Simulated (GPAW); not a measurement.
The O K edge of atom 3 in AgClO4 (I-42m), with 1 Cl at 1.44 Å (terminal, site symmetry m), was computed in 3 ways: excited-electron core hole (neutral cell), full core hole (charged cell) and no core hole. Program and functional: GPAW, LDA, Gaussian full width 0.9 eV up to 4 eV, rising linearly to 3.5 eV at 25 eV; cells of 6 and 24 atoms (the run without a hole in the smaller).

Each run is counted from its own lowest empty level or Fermi level and scaled to a mean of 1 over its first 20 eV.

```csv
E (eV),run 1,run 2,run 3
-2.0,0.00,0.00,0.00
-1.0,0.00,0.00,0.00
0.0,0.01,0.19,1.04
1.0,0.19,2.82,3.45
2.0,0.45,3.16,2.47
3.0,0.35,3.09,2.34
4.0,4.23,0.74,0.35
5.0,2.79,0.43,0.44
6.0,1.23,0.69,0.60
7.0,1.31,0.80,0.77
8.0,0.94,0.53,0.55
9.0,0.57,0.53,0.52
10.0,0.75,0.78,0.90
11.0,0.81,0.96,1.09
12.0,0.97,0.92,0.88
13.0,0.99,0.63,0.56
14.0,0.78,0.50,0.45
15.0,0.64,0.47,0.45
16.0,0.54,0.49,0.48
17.0,0.56,0.59,0.60
18.0,0.65,0.73,0.75
19.0,0.74,0.83,0.85
20.0,0.79,0.86,0.88
21.0,0.80,0.84,0.85
22.0,0.79,0.78,0.78
23.0,0.77,0.72,0.71
24.0,0.73,0.66,0.65
25.0,0.70,0.62,0.61
26.0,0.67,0.59,0.58
27.0,0.65,0.58,0.57
28.0,0.64,0.58,0.57
29.0,0.62,0.58,0.58
30.0,0.59,0.57,0.58
31.0,0.57,0.58,0.58
32.0,0.59,0.61,0.61
```

Which run is which?

Run 1: no core hole (area from −2 to 6 eV 8.7, main maxima 1.9 eV (0.47), 4.3 eV (5.13), 7.1 eV (1.32), 12.6 eV (1.03) and 21.0 eV (0.80)). Run 2: excited-electron core hole (neutral cell) (area from −2 to 6 eV 10.4, main maxima 1.5 eV (3.54), 3.0 eV (3.09), 11.4 eV (0.99) and 20.0 eV (0.86)). Run 3: full core hole (charged cell) (area from −2 to 6 eV 10.6, main maxima 0.7 eV (3.88), 2.6 eV (3.33), 11.0 eV (1.09) and 19.9 eV (0.88)). With each curve scaled to its own mean, the area from −2 to 6 eV with the hole is 10.4 against 8.7, and the centre of weight from −1 to 20 eV moves by -1.4 eV, while the pattern of peaks shifts by -2.8 eV: the hole pulls the absorber's empty states down.

Measured cost of this study's runs, whether or not they are used above (GPAW, LDA, AgClO4, cutoff 500 eV), all on 4 MPI ranks of Arm Neoverse V2, shared host:

| run | atoms | k-mesh | spectrum's k-mesh | empty bands | core hole | wall time |
| --- | --- | --- | --- | --- | --- | --- |
| SCF | 6 | 7×7×7 | – | – | – | 39 s |
| core-level spectrum | 6 | 7×7×7 | 6×6×6 | 53 | – | 89 s |
| SCF | 24 | 3×3×3 | – | – | – | 94 s |
| core-level spectrum | 24 | 3×3×3 | 4×4×4 | 201 | FCH | 12 min |
| core-level spectrum | 24 | 3×3×3 | 4×4×4 | 201 | XCH | 12 min |

[Banner, clock and machine lines of the logs are left out without a mark of their own.]

[Logs are printed without paths, hosts, clocks, repeated set-up lines and the standing remarks that a program may print on its own settings, such as how far it seeks lower states.]

[Hosts, paths, dates, database ids (printed as entryN), source tags and the programs' standing remarks are cut or masked in the printed files.]

[Lists of maxima count a maximum above −3 eV only where it reaches 4 % of the highest in the window and stands out from its surroundings by 2 % of it (1.5 % where it reaches 55 %); shoulders and weaker maxima are passed over, and of the rest the first, up to two pre-edge ones and the few strongest are named.]
